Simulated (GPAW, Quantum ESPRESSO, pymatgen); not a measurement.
# How much do settings move the PBEsol cell of TiSb2?, part 2 of 2

A determination of TiSb2 (doi:10.1021/ic070284p, 2007; from the Crystallography Open Database) has the symmetry I4/mcm by its coordinates and, in the standard setting, a = 6.6600 Å, c = 5.8180 Å, at 293 K. Of 1 other database entry left by a screen for date, conditions and known doubts (one for each paper, copies merged, outliers from papers on other subjects dropped), 1 agrees within 0.3 % on the edges; its volume differs by -0.4 %. The calculations give a static lattice, without the thermal and zero-point expansion that the measured cell holds, so a cell somewhat smaller than measured can be the better one. Before PBEsol is judged against this, how far do numerical settings move its result?

Plane-wave DFT relaxations.

So far. Step 2 (PBEsol, the base run (Quantum ESPRESSO, GBRV 1.5 …): PBEsol: volume error -2.4 %. Step 3 (PBEsol, k-mesh 4×4×4): PBEsol, k-mesh 4×4×4: volume error -2.3 %, against -2.4 % for PBEsol; the edges move by 0.09 % at most.

## 4. PBEsol, cutoff 735 eV

Level of this step: DFT, PBEsol, plane waves, GBRV 1.5 ultrasoft potentials, scalar-relativistic, no spin, cell and ions relaxed at zero pressure, no thermal or zero-point expansion (Quantum ESPRESSO).

This run takes the base input with another plane-wave cutoff, for wavefunctions and density alike. Stress converges more slowly with the basis than energy does, so cells feel a low cutoff first.

pw.in reads:

```
&control
  calculation = 'vc-relax'
  pseudo_dir = './'
  outdir = './tmp'
  disk_io = 'none'
  tstress = .true.
  tprnfor = .true.
  forc_conv_thr = 3.89e-04
  etot_conv_thr = 1.0e-4
  nstep = 60
/
&system
  ibrav = 0
  nat = 6
  ntyp = 2
  ecutwfc = 54
  ecutrho = 324
  occupations = 'smearing'
  smearing = 'fd'
  degauss = 0.00367
/
&electrons
  conv_thr = 3.0e-08
  mixing_beta = 0.4
  electron_maxstep = 120
/
&ions
/
&cell
  press_conv_thr = 0.15
/
ATOMIC_SPECIES
  Ti 47.867 ti_pbesol_v1.4.uspp.F.UPF
  Sb 121.760 sb_pbesol_v1.4.uspp.F.UPF
CELL_PARAMETERS angstrom
  -3.33000000 3.33000000 2.90900000
  3.33000000 -3.33000000 2.90900000
  3.33000000 3.33000000 -2.90900000
ATOMIC_POSITIONS crystal
  Ti 0.25000000 0.25000000 0.00000000
  Ti 0.75000000 0.75000000 0.00000000
  Sb 0.65156000 0.15156000 0.80312000
  Sb 0.15156000 0.34844000 0.50000000
  Sb 0.34844000 0.84844000 0.19688000
  Sb 0.84844000 0.65156000 0.50000000
K_POINTS automatic
  8 8 8 0 0 0
```

Started as:

```console
OMP_NUM_THREADS=1 mpirun -n 4 pw.x -nk 4 -in pw.in > pw.x.log
```

What it wrote:

```text
[banner, memory and clock lines left out]
Program PWSCF v.7.5 starts

          URL

     Message from routine setup:
     using ibrav=0 with symmetry is DISCOURAGED, use correct ibrav instead

     G-vector sticks info

     bravais-lattice index     =            0
     lattice parameter (alat)  =      10.4603  a.u.
     unit-cell volume          =     870.7406 (a.u.)^3
     number of atoms/cell      =            6
[...]
Computing stress (Cartesian axis) and pressure

     negative rho (up, down):  1.197E-03 0.000E+00
          total   stress  (Ry/bohr**3)                   (kbar)     P=       -0.23
[...]
-0.00000000  -0.00000150  -0.00000000           -0.00       -0.22       -0.00
  -0.00000000  -0.00000000  -0.00000169           -0.00       -0.00       -0.25

     Message from routine punch:
     Nothing written, as per user request (disk_io='none')

     [... timings left out ...]
[key lines of the parts left out:]
!    total energy              =    -976.90309766 Ry
the Fermi energy is    14.1107 ev
convergence has been achieved in  14 iterations
```

Elapsed: 15 min, on 4 MPI ranks of Arm Neoverse V1, shared host; peak memory 0.92 GiB; 61 min of CPU time.

Conventional cell: a = 6.6384 Å (-0.32 %), c = 5.7174 Å (-1.73 %); volume 20.996 Å³ an atom.

PBEsol, cutoff 735 eV: volume error -2.4 %, against -2.4 % for PBEsol; the edges move by 0.04 % at most.

## 5. PBEsol, k-mesh 6×6×6

This run takes the base input with another k-mesh, to see whether the cell has converged in Brillouin-zone sampling.

pw.in, as its differences from that of step 4:

```diff
@@ -15,4 +15,4 @@
   ntyp = 2
-  ecutwfc = 54
-  ecutrho = 324
+  ecutwfc = 40
+  ecutrho = 240
   occupations = 'smearing'
@@ -46,2 +46,2 @@
 K_POINTS automatic
-  8 8 8 0 0 0
+  6 6 6 0 0 0
```

What it wrote:

```text
[banner, memory and clock lines left out]
Program PWSCF v.7.5 starts

          URL

     Message from routine setup:
     using ibrav=0 with symmetry is DISCOURAGED, use correct ibrav instead

     G-vector sticks info

     bravais-lattice index     =            0
     lattice parameter (alat)  =      10.4603  a.u.
     unit-cell volume          =     870.7406 (a.u.)^3
     number of atoms/cell      =            6
[...]
Computing stress (Cartesian axis) and pressure

     negative rho (up, down):  1.331E-03 0.000E+00
          total   stress  (Ry/bohr**3)                   (kbar)     P=        0.20
[...]
0.00000000   0.00000060   0.00000000            0.00        0.09        0.00
   0.00000000   0.00000000   0.00000279            0.00        0.00        0.41

     Message from routine punch:
     Nothing written, as per user request (disk_io='none')

     [... timings left out ...]
[key lines of the parts left out:]
!    total energy              =    -976.89865214 Ry
the Fermi energy is    14.1257 ev
convergence has been achieved in  14 iterations
```

Run time: 6.2 min. Hardware: 4 MPI ranks; peak memory 0.55 GiB; 25 min of CPU time.

Conventional cell: a = 6.6494 Å (-0.16 %), c = 5.6942 Å (-2.13 %); volume 20.980 Å³ an atom.

PBEsol, k-mesh 6×6×6: volume error -2.4 %, against -2.4 % for PBEsol; the edges move by 0.37 % at most.

## 6. PBEsol, cutoff 408 eV

This run takes the base input with another plane-wave cutoff, for wavefunctions and density alike. Stress converges more slowly with the basis than energy does, so cells feel a low cutoff first.

pw.in, as its differences from that of step 5:

```diff
@@ -15,4 +15,4 @@
   ntyp = 2
-  ecutwfc = 40
-  ecutrho = 240
+  ecutwfc = 30
+  ecutrho = 180
   occupations = 'smearing'
@@ -46,2 +46,2 @@
 K_POINTS automatic
-  6 6 6 0 0 0
+  8 8 8 0 0 0
```

What it wrote:

```text
[banner, memory and clock lines left out]
Program PWSCF v.7.5 starts

          URL

     Message from routine setup:
     using ibrav=0 with symmetry is DISCOURAGED, use correct ibrav instead

     G-vector sticks info

     bravais-lattice index     =            0
     lattice parameter (alat)  =      10.4603  a.u.
     unit-cell volume          =     870.7406 (a.u.)^3
     number of atoms/cell      =            6
[...]
Computing stress (Cartesian axis) and pressure

     negative rho (up, down):  2.104E-03 0.000E+00
          total   stress  (Ry/bohr**3)                   (kbar)     P=     -129.99
[...]
-0.00000000  -0.00085325  -0.00000000           -0.00     -125.52       -0.00
  -0.00000000  -0.00000000  -0.00094440           -0.00       -0.00     -138.93

     Message from routine punch:
     Nothing written, as per user request (disk_io='none')

     [... timings left out ...]
[key lines of the parts left out:]
!    total energy              =    -976.75707105 Ry
the Fermi energy is    15.5593 ev
convergence has been achieved in  14 iterations
```

It took 6 min on 4 MPI ranks; peak memory 0.48 GiB.

Conventional cell: a = 6.4623 Å (-2.97 %), c = 5.5775 Å (-4.13 %); volume 19.410 Å³ an atom.

The last calculation, on a fresh basis, leaves -13.00 GPa. So large a residue means that the walk and the final basis disagree, and the cell can't be trusted at this setting.

PBEsol, cutoff 408 eV: volume error -9.7 %, against -2.4 % for PBEsol; the edges move by 2.65 % at most.

It is left out of the comparison.

## 7. Side by side

| run | Δa (%) | Δc (%) | c/a | ΔV (%) | largest atom shift from the start (Å) | wall time |
| --- | --- | --- | --- | --- | --- | --- |
| PBEsol | -0.33 | -1.77 | 0.8610 | -2.4 | 0.013 | 11 min |
| PBEsol, k-mesh 4×4×4 | -0.32 | -1.68 | 0.8616 | -2.3 | 0.010 | 3.2 min |
| PBEsol, cutoff 735 eV | -0.32 | -1.73 | 0.8613 | -2.4 | 0.013 | 15 min |
| PBEsol, k-mesh 6×6×6 | -0.16 | -2.13 | 0.8563 | -2.4 | 0.012 | 6.2 min |

The measured c/a is 0.8736. Shifts are changes of fractional coordinates times the final cell. Quantum ESPRESSO times are on 4 MPI ranks of Arm Neoverse V1, shared host.

## 8. Outcome

```yaml
measured_volume: 21.505 Å³ an atom
pbesol_base_settings: 20.986 Å³ an atom (-2.4 %)
range_over_the_runs_of_the_table: -2.4 to -2.3 %
```

In words: Among the runs of the table, settings move the PBEsol volume by 0.1 points at most (PBEsol, k-mesh 4×4×4) and single edges by 0.36 %, against a volume error of -2.4 % in the base run. A higher cutoff moves no edge by more than 0.04 %; the mesh wasn't tightened in the runs shown. Thermal and zero-point motion add to the measured volume, from a few tenths of a percent in stiff or open networks to a few percent in soft salts, soft metals and crystals of the lightest elements. A static lattice lacks it, so the fair target lies below the measured volume, by an amount that wasn't calculated. The other entries differ from the reference by up to 0.4 % in volume. The series held 10 more runs that this account leaves out, of which 2 used unsound settings on purpose and 3 others didn't finish. Their results may lie outside the ranges given here.

[Logs are printed without paths, hosts, clocks, repeated set-up lines and the standing remarks that a program may print on its own settings, such as how far it seeks lower states.]

[Hosts, paths, dates, database ids (printed as entryN), source tags and the programs' standing remarks are cut or masked in the printed files.]

[Quantum ESPRESSO's closing line is left out.]
